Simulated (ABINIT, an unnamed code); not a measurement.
# Rb2Te (Fm-3m): G0W0 with ABINIT, start to end, part 2 of 3

How does a plane-wave GW calculation on Rb2Te (Fm-3m) run from the first input to the gap?

ABINIT 10.8.3; LDA and many-body steps on it, plane waves. Known limits of the many-body steps: not at the basis limit; no spin-orbit coupling; coarse k mesh.

So far. Step 2 (Ground state): The gap is indirect, with the least direct gap 0.20 eV higher.

### Step 3. Bands along the symmetry lines

Level of this step: DFT, LDA, plane waves, norm-conserving pseudopotentials (ABINIT).

Levels along a band path, at the cheap level, show where the edges lie and whether the meshes to come will hold them.

Contents of run.abi:

```
acell 3*1.0 Angstrom
rprim 
  -0.000000000000 4.281104429000 4.281104429000
  4.281104429000 -0.000000000000 4.281104429000
  4.281104429000 4.281104429000 -0.000000000000
ntypat 2
znucl 37 52
natom 3
typat 1 1 2
xred 
  0.250000000000 0.250000000000 0.250000000000
  0.750000000000 0.750000000000 0.750000000000
  0.000000000000 0.000000000000 0.000000000000
pp_dirpath "pseudos"
pseudos "Rb.upf, Te.upf"
ecut 39
iscf -2
irdden 1
kptopt 0
nkpt 50
kpt 
  0.00000000 0.00000000 0.00000000
  0.06250000 0.00000000 0.06250000
  0.12500000 0.00000000 0.12500000
  0.18750000 0.00000000 0.18750000
  0.25000000 0.00000000 0.25000000
  0.31250000 0.00000000 0.31250000
  0.37500000 0.00000000 0.37500000
  0.43750000 0.00000000 0.43750000
  0.50000000 0.00000000 0.50000000
  0.51562500 0.03125000 0.51562500
  0.53125000 0.06250000 0.53125000
  0.54687500 0.09375000 0.54687500
  0.56250000 0.12500000 0.56250000
  0.57812500 0.15625000 0.57812500
  0.59375000 0.18750000 0.59375000
  0.60937500 0.21875000 0.60937500
  0.62500000 0.25000000 0.62500000
  0.37500000 0.37500000 0.75000000
  0.32812500 0.32812500 0.65625000
  0.28125000 0.28125000 0.56250000
  0.23437500 0.23437500 0.46875000
  0.18750000 0.18750000 0.37500000
  0.14062500 0.14062500 0.28125000
  0.09375000 0.09375000 0.18750000
  0.04687500 0.04687500 0.09375000
  0.00000000 0.00000000 0.00000000
  0.06250000 0.06250000 0.06250000
  0.12500000 0.12500000 0.12500000
  0.18750000 0.18750000 0.18750000
  0.25000000 0.25000000 0.25000000
  0.31250000 0.31250000 0.31250000
  0.37500000 0.37500000 0.37500000
  0.43750000 0.43750000 0.43750000
  0.50000000 0.50000000 0.50000000
  0.50000000 0.46875000 0.53125000
  0.50000000 0.43750000 0.56250000
  0.50000000 0.40625000 0.59375000
  0.50000000 0.37500000 0.62500000
  0.50000000 0.34375000 0.65625000
  0.50000000 0.31250000 0.68750000
  0.50000000 0.28125000 0.71875000
  0.50000000 0.25000000 0.75000000
  0.50000000 0.21875000 0.71875000
  0.50000000 0.18750000 0.68750000
  0.50000000 0.15625000 0.65625000
  0.50000000 0.12500000 0.62500000
  0.50000000 0.09375000 0.59375000
  0.50000000 0.06250000 0.56250000
  0.50000000 0.03125000 0.53125000
  0.50000000 0.00000000 0.50000000
istwfk *1
nband 28
nbdbuf 2
tolwfr 1e-08
nstep 40
prtwf 0
prtvol 0
indata_prefix "in"
outdata_prefix "out"
tmpdata_prefix "tmp"
```

Run with:

```bash
> OMP_NUM_THREADS=1 mpirun -n 4 abinit run.abi > log
```

Numbers of over 12 decimals in the logs are rounded to 6 here.

Output:

```text
.Version 10.8.3 of ABINIT. v10.8.2 released Aug 2026.

 Symmetries : space group Fm -3 m (#225); Bravais cF (face-center cubic)
[... echo of the input left out ...]
== DATASET  1 ==================================================================
-   mpi_nproc: 4, omp_nthreads: 1 (-1 if OMP is not activated)

--- !DatasetInfo
iteration_state: {dtset: 1, }
dimensions: {natom: 3, nkpt: 50, mband: 28, nsppol: 1, nspinor: 1, nspden: 1, mpw: 12392, }
cutoff_energies: {ecut:  39.0, pawecutdg:  -1.0, }
electrons: {nelect:   4.20000000E+01, charge:   0.00000000E+00, occopt:   1.00000000E+00, tsmear:   1.00000000E-02, }

 Real(R)+Recip(G) space primitive vectors, cartesian coordinates (Bohr,Bohr^-1):
 R(1)=  0.0000000  8.0901149  8.0901149  G(1)= -0.0618038  0.0618038  0.0618038
 R(2)=  8.0901149  0.0000000  8.0901149  G(2)=  0.0618038 -0.0618038  0.0618038
 R(3)=  8.0901149  8.0901149  0.0000000  G(3)=  0.0618038  0.0618038 -0.0618038
 Unit cell volume ucvol=  1.0589954E+03 bohr^3
 Angles (23,13,12)=  6.00000000E+01  6.00000000E+01  6.00000000E+01 degrees

 getcut: wavevector=  0.0000  0.0000  0.0000  ngfft=  72  72  72
         ecut(hartree)=     39.000   => boxcut(ratio)=   2.23854

 getcut : COMMENT -
  Note that boxcut > 2.2 ; recall that boxcut=Gcut(box)/Gcut(sphere) = 2
  is sufficient for exact treatment of convolution.
  Such a large boxcut is a waste : you could raise ecut
  e.g. ecut=   48.857965 Hartrees makes boxcut=2

--- Pseudopotential description ------------------------------------------------
- Rb Generated using ONCVPSP code by D. R. Hamann
- 37.00000   9.00000  180309                  znucl, zion, pspdat
12 -1012 2 -1 2226                            pspcod,pspxc,lmax,lloc,mmax
     nproj     2     2     2
  pspatm : epsatm=   34.43095479
         --- l  ekb(1:nproj) -->
             0    9.016699   -0.508289
             1    3.217695   -0.387021
             2    1.152608   -1.054299
 pspatm: atomic psp has been read  and splines computed

- Te Generated using ONCVPSP code by D. R. Hamann
- 52.00000  24.00000  180309                  znucl, zion, pspdat
12 -1012 2 -1 1278                            pspcod,pspxc,lmax,lloc,mmax
     nproj     2     2     2
  pspatm : epsatm=   29.40961451
         --- l  ekb(1:nproj) -->
[...]
pspatm: atomic psp has been read  and splines computed

--------------------------------------------------------------------------------

================================================================================
 prteigrs : about to open file out_EIG
 Non-SCF case, kpt    1 (  0.00000  0.00000  0.00000), residuals and eigenvalues=
  9.50E-09  1.70E-09  3.93E-09  6.16E-09  2.13E-09  3.03E-09  4.14E-09  1.07E-09
  1.45E-09  9.02E-09  6.09E-09  2.43E-09  3.17E-09  7.81E-09  1.98E-09  3.13E-09
  6.43E-09  5.66E-09  1.60E-09  3.76E-09  5.74E-09  5.05E-09  4.46E-09  7.56E-09
  2.34E-09  4.18E-09  6.69E-09  9.97E-09
[...]
6.64E-09  8.33E-09  1.47E-08  6.26E-07
[...]
Non-SCF case, kpt    3 (  0.12500  0.00000  0.12500), residuals and eigenvalues=
[...]
Non-SCF case, kpt   49 (  0.50000  0.03125  0.53125), residuals and eigenvalues=
[...]
Non-SCF case, kpt   50 (  0.50000  0.00000  0.50000), residuals and eigenvalues=
[...]
-3.7807E-01 -3.7807E-01 -3.6850E-01 -3.6850E-01 -3.6765E-01 -2.9655E-01
 -1.6834E-02  1.2439E-02  1.2439E-02  1.1698E-01  1.5100E-01  2.0345E-01
[...]
--- !ResultsGS
iteration_state: {dtset: 1, }
comment   : Summary of ground state results
lattice_vectors:
- [ -0.0000000,   8.0901149,   8.0901149, ]
- [  8.0901149,  -0.0000000,   8.0901149, ]
- [  8.0901149,   8.0901149,  -0.0000000, ]
lattice_lengths: [  11.44115,   11.44115,   11.44115, ]
lattice_angles: [ 60.000,  60.000,  60.000, ] # degrees, (23, 13, 12)
lattice_volume:   1.0589954E+03
convergence: {deltae:  0.000E+00, res2:  0.000E+00, residm:  9.981E-09, diffor:  0.000E+00, }
etotal    :  -3.35280352E+02
entropy   :   0.00000000E+00
fermie    :   1.24387312E-02
cartesian_stress_tensor: null
pressure_GPa: null
xred      :
- [  2.5000E-01,   2.5000E-01,   2.5000E-01, Rb]
- [  7.5000E-01,   7.5000E-01,   7.5000E-01, Rb]
- [  0.0000E+00,   0.0000E+00,   0.0000E+00, Te]
cartesian_forces: null
force_length_stats: {min: null, max: null, mean: null, }

 Integrated electronic density in atomic spheres:
 ------------------------------------------------
 Atom  Sphere_radius  Integrated_density
[...]
================================================================================

 ----iterations are completed or convergence reached----

 Mean square residual over all n,k,spin=   50.168E-10; max=  99.812E-10
 reduced coordinates (array xred) for    3 atoms
[...]
0.750000000000      0.750000000000      0.750000000000
       0.000000000000      0.000000000000      0.000000000000

 cartesian coordinates (angstrom) at end:
[...]
length scales=  1.889726125908  1.889726125908  1.889726125908 bohr
              =  1.000000000000  1.000000000000  1.000000000000 angstroms
 prteigrs : about to open file out_EIG
 Eigenvalues (hartree) for nkpt=  50  k points:
 kpt#   1, nband= 28, wtk=  1.00000, kpt=  0.0000  0.0000  0.0000 (reduced coord)
[...]
kpt#   2, nband= 28, wtk=  1.00000, kpt=  0.0625  0.0000  0.0625 (reduced coord)
[...]
kpt#   3, nband= 28, wtk=  1.00000, kpt=  0.1250  0.0000  0.1250 (reduced coord)
[...]
kpt#  49, nband= 28, wtk=  1.00000, kpt=  0.5000  0.0313  0.5313 (reduced coord)
[...]
0.21021    0.23291    0.23460    0.24246
 kpt#  50, nband= 28, wtk=  1.00000, kpt=  0.5000  0.0000  0.5000 (reduced coord)
[...]
-1.24457   -0.95692   -0.95646   -0.38335   -0.37807   -0.37807   -0.36850   -0.36850
  -0.36765   -0.29655   -0.01683    0.01244    0.01244    0.11698    0.15100    0.20345
   0.21115    0.23456    0.23456    0.24223

== END DATASET(S) ==============================================================
================================================================================

 -outvars: echo values of variables after computation  --------
            nband          28
             nkpt          50
          spgroup         225
 [... the other variables as echoed above ...]

 Calculation completed.
```

This step gave:

| Item | Value |
| --- | --- |
| gap | 1.648 eV |
| k of the valence top | 0.5, 0, 0.5 |
| k of the conduction bottom | 0, 0, 0 |
| least direct gap | 1.851 eV |

The gap is 1.648 eV, as in the run before at this level.

The electronic bands at the labelled points (eV, zero at the top of the highest filled band):

```csv
point,band 18,band 19,band 20,band 21,band 22,band 23,band 24,band 25
Γ,-8.65,-0.20,-0.20,-0.20,1.65,4.25,4.25,6.20
halfway,-8.51,-0.61,-0.10,-0.10,2.92,3.84,4.62,4.81
X,-8.41,-0.80,0.00,0.00,2.84,3.77,5.20,5.41
halfway,-8.41,-0.74,-0.06,0.00,2.89,3.85,5.23,5.23
U,-8.41,-0.60,-0.22,-0.02,3.03,4.02,4.97,5.28
jump to K,-8.41,-0.60,-0.22,-0.02,3.03,4.02,4.97,5.28
halfway,-8.51,-0.52,-0.17,-0.12,2.97,4.17,4.35,5.20
Γ,-8.65,-0.20,-0.20,-0.20,1.65,4.25,4.25,6.20
halfway,-8.54,-0.50,-0.14,-0.14,2.62,4.35,4.35,5.13
L,-8.45,-0.62,-0.08,-0.08,3.54,3.94,4.55,4.55
halfway,-8.43,-0.52,-0.26,-0.05,3.34,4.02,4.65,4.82
W,-8.41,-0.42,-0.42,-0.01,3.01,4.38,4.38,5.26
halfway,-8.41,-0.69,-0.13,-0.01,2.92,3.94,4.96,5.42
X,-8.41,-0.80,0.00,0.00,2.84,3.77,5.20,5.41
```

The electronic bands as a text plot (rows in eV, shown from -8.0 to 5.3 only):

```
    5.0 |     +++++++++++++++++++           +         ++++++ ++++
    4.5 |++++++++++         +++++++++++++++++++++++++++++++++
    3.9 |  ++++++++++++++++++++++               ++++++++    +++++
    3.4 |       ++         +++++               +++++ +++
    2.8 |     ++  +++++++++     +           +++         +++++++++
    2.3 |  +++                   ++++      +
    1.7 |++                          ++++++
    1.2 |
    0.6 |
    0.0 |********************************************************
   -0.5 | *********   ****************  ************************
   -1.1 |          ***                                          *
   -1.6 |
   -2.2 |
   -2.7 |
   -3.3 |
   -3.8 |
   -4.4 |
   -4.9 |
   -5.5 |
   -6.1 |
   -6.6 |
   -7.2 |
   -7.7 |
         Γ           X  U|K            Γ         L        W     X
```

### Step 4. Empty states on the mesh, 2×2×2 mesh, 140 bands

The sums over transitions need many empty states on a uniform mesh; this step solves for them.

Contents of run.abi:

```
acell 3*1.0 Angstrom
rprim 
  -0.000000000000 4.281104429000 4.281104429000
  4.281104429000 -0.000000000000 4.281104429000
  4.281104429000 4.281104429000 -0.000000000000
ntypat 2
znucl 37 52
natom 3
typat 1 1 2
xred 
  0.250000000000 0.250000000000 0.250000000000
  0.750000000000 0.750000000000 0.750000000000
  0.000000000000 0.000000000000 0.000000000000
pp_dirpath "pseudos"
pseudos "Rb.upf, Te.upf"
ecut 39
ngkpt 2 2 2
nshiftk 1
shiftk 0 0 0
kptopt 1
chksymbreak 0
iscf -2
irdden 1
istwfk *1
nband 140
nbdbuf 12
tolwfr 1e-09
nstep 60
prtvol 0
indata_prefix "in"
outdata_prefix "out"
tmpdata_prefix "tmp"
```

Run with:

```bash
> OMP_NUM_THREADS=1 mpirun -n 3 abinit run.abi > log
```

Output:

```text
.Version 10.8.3 of ABINIT. v10.8.2 released Aug 2026.

 Symmetries : space group Fm -3 m (#225); Bravais cF (face-center cubic)
[... echo of the input left out ...]
== DATASET  1 ==================================================================
-   mpi_nproc: 3, omp_nthreads: 1 (-1 if OMP is not activated)

--- !DatasetInfo
iteration_state: {dtset: 1, }
dimensions: {natom: 3, nkpt: 3, mband: 140, nsppol: 1, nspinor: 1, nspden: 1, mpw: 12339, }
cutoff_energies: {ecut:  39.0, pawecutdg:  -1.0, }
electrons: {nelect:   4.20000000E+01, charge:   0.00000000E+00, occopt:   1.00000000E+00, tsmear:   1.00000000E-02, }

 Real(R)+Recip(G) space primitive vectors, cartesian coordinates (Bohr,Bohr^-1):
 R(1)=  0.0000000  8.0901149  8.0901149  G(1)= -0.0618038  0.0618038  0.0618038
 R(2)=  8.0901149  0.0000000  8.0901149  G(2)=  0.0618038 -0.0618038  0.0618038
 R(3)=  8.0901149  8.0901149  0.0000000  G(3)=  0.0618038  0.0618038 -0.0618038
 Unit cell volume ucvol=  1.0589954E+03 bohr^3
 Angles (23,13,12)=  6.00000000E+01  6.00000000E+01  6.00000000E+01 degrees

 getcut: wavevector=  0.0000  0.0000  0.0000  ngfft=  72  72  72
         ecut(hartree)=     39.000   => boxcut(ratio)=   2.23854

 getcut : COMMENT -
  Note that boxcut > 2.2 ; recall that boxcut=Gcut(box)/Gcut(sphere) = 2
  is sufficient for exact treatment of convolution.
  Such a large boxcut is a waste : you could raise ecut
  e.g. ecut=   48.857965 Hartrees makes boxcut=2

--- Pseudopotential description ------------------------------------------------
- Rb Generated using ONCVPSP code by D. R. Hamann
- 37.00000   9.00000  180309                  znucl, zion, pspdat
12 -1012 2 -1 2226                            pspcod,pspxc,lmax,lloc,mmax
     nproj     2     2     2
  pspatm : epsatm=   34.43095479
         --- l  ekb(1:nproj) -->
             0    9.016699   -0.508289
             1    3.217695   -0.387021
             2    1.152608   -1.054299
 pspatm: atomic psp has been read  and splines computed

- Te Generated using ONCVPSP code by D. R. Hamann
- 52.00000  24.00000  180309                  znucl, zion, pspdat
12 -1012 2 -1 1278                            pspcod,pspxc,lmax,lloc,mmax
     nproj     2     2     2
  pspatm : epsatm=   29.40961451
         --- l  ekb(1:nproj) -->
[...]
pspatm: atomic psp has been read  and splines computed

--------------------------------------------------------------------------------

================================================================================
 prteigrs : about to open file out_EIG
 Non-SCF case, kpt    1 (  0.00000  0.00000  0.00000), residuals and eigenvalues=
  2.44E-10  3.97E-10  5.64E-10  4.94E-10  1.66E-10  4.88E-10  6.17E-10  1.13E-10
  1.11E-10  2.48E-10  2.73E-10  2.46E-10  5.79E-10  7.66E-10  2.06E-10  2.34E-10
  7.64E-10  9.65E-10  2.21E-10  2.63E-10  7.48E-10  8.93E-11  2.72E-10  3.02E-10
[...]
5.41E-05  9.91E-07  1.14E-04  9.06E-04
 -5.7412E+00 -3.9105E+00 -3.9105E+00 -3.9105E+00 -1.2448E+00 -1.2448E+00
 -1.2448E+00 -1.2446E+00 -1.2446E+00 -9.5739E-01 -9.5602E-01 -3.7630E-01
 -3.7630E-01 -3.7630E-01 -3.6959E-01 -3.6959E-01 -3.6959E-01 -3.0528E-01
[...]
1.4748E+00  1.4748E+00  1.4951E+00  1.4951E+00  1.4951E+00  1.5607E+00
  1.5607E+00  1.5607E+00  1.5900E+00  1.5901E+00  1.5903E+00  1.5911E+00
  1.5913E+00  1.5914E+00
 prteigrs : prtvol=0 or 1, do not print more k-points.

--- !ResultsGS
iteration_state: {dtset: 1, }
comment   : Summary of ground state results
lattice_vectors:
- [ -0.0000000,   8.0901149,   8.0901149, ]
- [  8.0901149,  -0.0000000,   8.0901149, ]
- [  8.0901149,   8.0901149,  -0.0000000, ]
lattice_lengths: [  11.44115,   11.44115,   11.44115, ]
lattice_angles: [ 60.000,  60.000,  60.000, ] # degrees, (23, 13, 12)
lattice_volume:   1.0589954E+03
convergence: {deltae:  0.000E+00, res2:  0.000E+00, residm:  9.891E-10, diffor:  0.000E+00, }
etotal    :  -3.35280352E+02
entropy   :   0.00000000E+00
fermie    :   1.24387312E-02
cartesian_stress_tensor: null
pressure_GPa: null
xred      :
- [  2.5000E-01,   2.5000E-01,   2.5000E-01, Rb]
- [  7.5000E-01,   7.5000E-01,   7.5000E-01, Rb]
- [  0.0000E+00,   0.0000E+00,   0.0000E+00, Te]
cartesian_forces: null
force_length_stats: {min: null, max: null, mean: null, }

 Integrated electronic density in atomic spheres:
 ------------------------------------------------
 Atom  Sphere_radius  Integrated_density
[...]
================================================================================

 ----iterations are completed or convergence reached----

 Mean square residual over all n,k,spin=   44.053E-11; max=  98.909E-11
 reduced coordinates (array xred) for    3 atoms
[...]
0.750000000000      0.750000000000      0.750000000000
       0.000000000000      0.000000000000      0.000000000000

 cartesian coordinates (angstrom) at end:
    1      2.140552     2.140552     2.140552
    2      6.421657     6.421657     6.421657
    3      0.000000     0.000000     0.000000
 length scales=  1.889726125908  1.889726125908  1.889726125908 bohr
              =  1.000000000000  1.000000000000  1.000000000000 angstroms
 prteigrs : about to open file out_EIG
 Eigenvalues (hartree) for nkpt=   3  k points:
 kpt#   1, nband=140, wtk=  0.12500, kpt=  0.0000  0.0000  0.0000 (reduced coord)
[...]
1.44642    1.44642    1.46636    1.47470    1.47470    1.47470    1.47479    1.47479
   1.49506    1.49506    1.49506    1.56071    1.56071    1.56071    1.58999    1.59012
   1.59031    1.59111    1.59126    1.59136
 prteigrs : prtvol=0 or 1, do not print more k-points.

== END DATASET(S) ==============================================================
================================================================================

 -outvars: echo values of variables after computation  --------
            nband         140
             nkpt           3
          spgroup         225
 [... the other variables as echoed above ...]

 Calculation completed.
```

This step gave:

```
gap                                                           : 1.648 eV
k of the valence top                                          : 0.5, 0.5, 0
k of the conduction bottom                                    : 0, 0, 0
least direct gap                                              : 1.851 eV
k points computed                                             : 3
lowest point of the top converged band, above the valence top : 39.79 eV
```

On this mesh the gap is 1.648 eV.

### Step 5. Screening, 2×2×2 mesh, 128 bands, screening to 98 eV

The RPA dielectric matrix is built and inverted for each q.

This step: RPA screening on LDA, plane waves, norm-conserving pseudopotentials.

run.abi: that of step 4 with these lines changed.

```diff
@@ -21,10 +21,11 @@
 chksymbreak 0
-iscf -2
-irdden 1
 istwfk *1
-nband 140
-nbdbuf 12
-tolwfr 1e-09
-nstep 60
-prtvol 0
+occopt 1
+irdwfk 1
+optdriver 3
+nband 128
+ecuteps 3.6
+inclvkb 2
+awtr 1
+symchi 1
 indata_prefix "in"
```

Run with:

```bash
> OMP_NUM_THREADS=1 mpirun -n 4 abinit run.abi > log
```

Output:

```text
.Version 10.8.3 of ABINIT. v10.8.2 released Aug 2026.

 Symmetries : space group Fm -3 m (#225); Bravais cF (face-center cubic)
[... echo of the input left out ...]
== DATASET  1 ==================================================================
-   mpi_nproc: 4, omp_nthreads: 1 (-1 if OMP is not activated)

--- !DatasetInfo
iteration_state: {dtset: 1, }
dimensions: {natom: 3, nkpt: 3, mband: 128, nsppol: 1, nspinor: 1, nspden: 1, mpw: 12339, }
cutoff_energies: {ecut:  39.0, pawecutdg:  -1.0, }
electrons: {nelect:   4.20000000E+01, charge:   0.00000000E+00, occopt:   1.00000000E+00, tsmear:   1.00000000E-02, }

 SCREENING: Calculation of the susceptibility and dielectric matrices

 Based on a program developped by R.W. Godby, V. Olevano, G. Onida, and L. Reining.
 Incorporated in ABINIT by V. Olevano, G.-M. Rignanese, and M. Torrent.
.Using double precision arithmetic ; gwpc =  8

[... cell and pseudopotentials left out ...]
--------------------------------------------------------------------------------

 ==== K-mesh for the wavefunctions ====
 Number of points in the irreducible wedge :     3
[... list of points left out ...]
 Together with 48 symmetry operations and time-reversal symmetry
 yields     8 points in the full Brillouin Zone.

 ==== Q-mesh for the screening function ====
 Number of points in the irreducible wedge :     3
[... list of points left out ...]
 Together with 48 symmetry operations and time-reversal symmetry
 yields     8 points in the full Brillouin Zone.

 setmesh: FFT mesh size selected  =    45x   45x   45
          total number of points  =        91125

 vcoul_init : cutoff-mode = AUXILIARY_FUNCTION
 q-points for optical limit:   1
     1)      0.000010    0.000020    0.000030

- screening: taking advantage of time-reversal symmetry
- Maximum band index for partially occupied states nbvw = 21
- Remaining bands to be divided among processors   nbcw = 107
- Number of bands treated by each node ~26

 Number of electrons calculated from density =   42.0000; Expected =   42.0000
 average of density, n =  0.039660
 r_s =    1.8191
 omega_plasma =   19.2103 [eV]

 calculating chi0 at frequencies [eV] :
  1    0.000000E+00    0.000000E+00
  2    0.000000E+00    1.921026E+01

--------------------------------------------------------------------------------
  q-point number  1        q = ( 0.000000, 0.000000, 0.000000) [r.l.u.]
--------------------------------------------------------------------------------
[... chi0 elements left out ...]
 For q-point:  0.000010 0.000020 0.000030
  dielectric constant =   4.5652
  dielectric constant without local fields =   5.7168

  Average fulfillment of the sum rule on Im[epsilon] for q-point    1 :     53.45  [%]
[... wings left out ...]
  q-point number  2        q = ( 0.500000, 0.000000, 0.000000) [r.l.u.]
--------------------------------------------------------------------------------
[... chi0 elements left out ...]
  Average fulfillment of the sum rule on Im[epsilon] for q-point    2 :     58.35  [%]

 [... 1 further q-points ...]
```

This step gave:

* ε∞ with local fields, on this mesh, along the program's q direction: 4.565
* the same without local fields: 5.717
* plasma frequency: 19.21 eV
* plane waves in the screening matrix: 331

Local fields lower ε∞ by 20 %. On a Γ-centred mesh this coarse the value itself is usually too large, while a short band sum pulls it down.

(Continued in part 3 of 3.)

[Paths, hosts, dates, memory and timing lines, banners, echoed tables and standing remarks are left out of the program output.]

[Logs are printed without paths, hosts, clocks, repeated set-up lines and the standing remarks that a program may print on its own settings, such as how far it seeks lower states.]

[Runs of the session that timed out or met a known fault of the program may be left out.]

[Hosts, paths, dates, database ids (printed as entryN), source tags and the programs' standing remarks are cut or masked in the printed files.]

[G0W0 gaps are taken among the corrected bands and points alone; a level outside them can change the order at an edge.]

[Where the unnamed code stands beside ABINIT at settings called matched, ABINIT's density can come from a denser mesh and the files from another edition; pairs whose starting gaps differed by over 0.03 eV were left out, so agreement reads better than it is.]
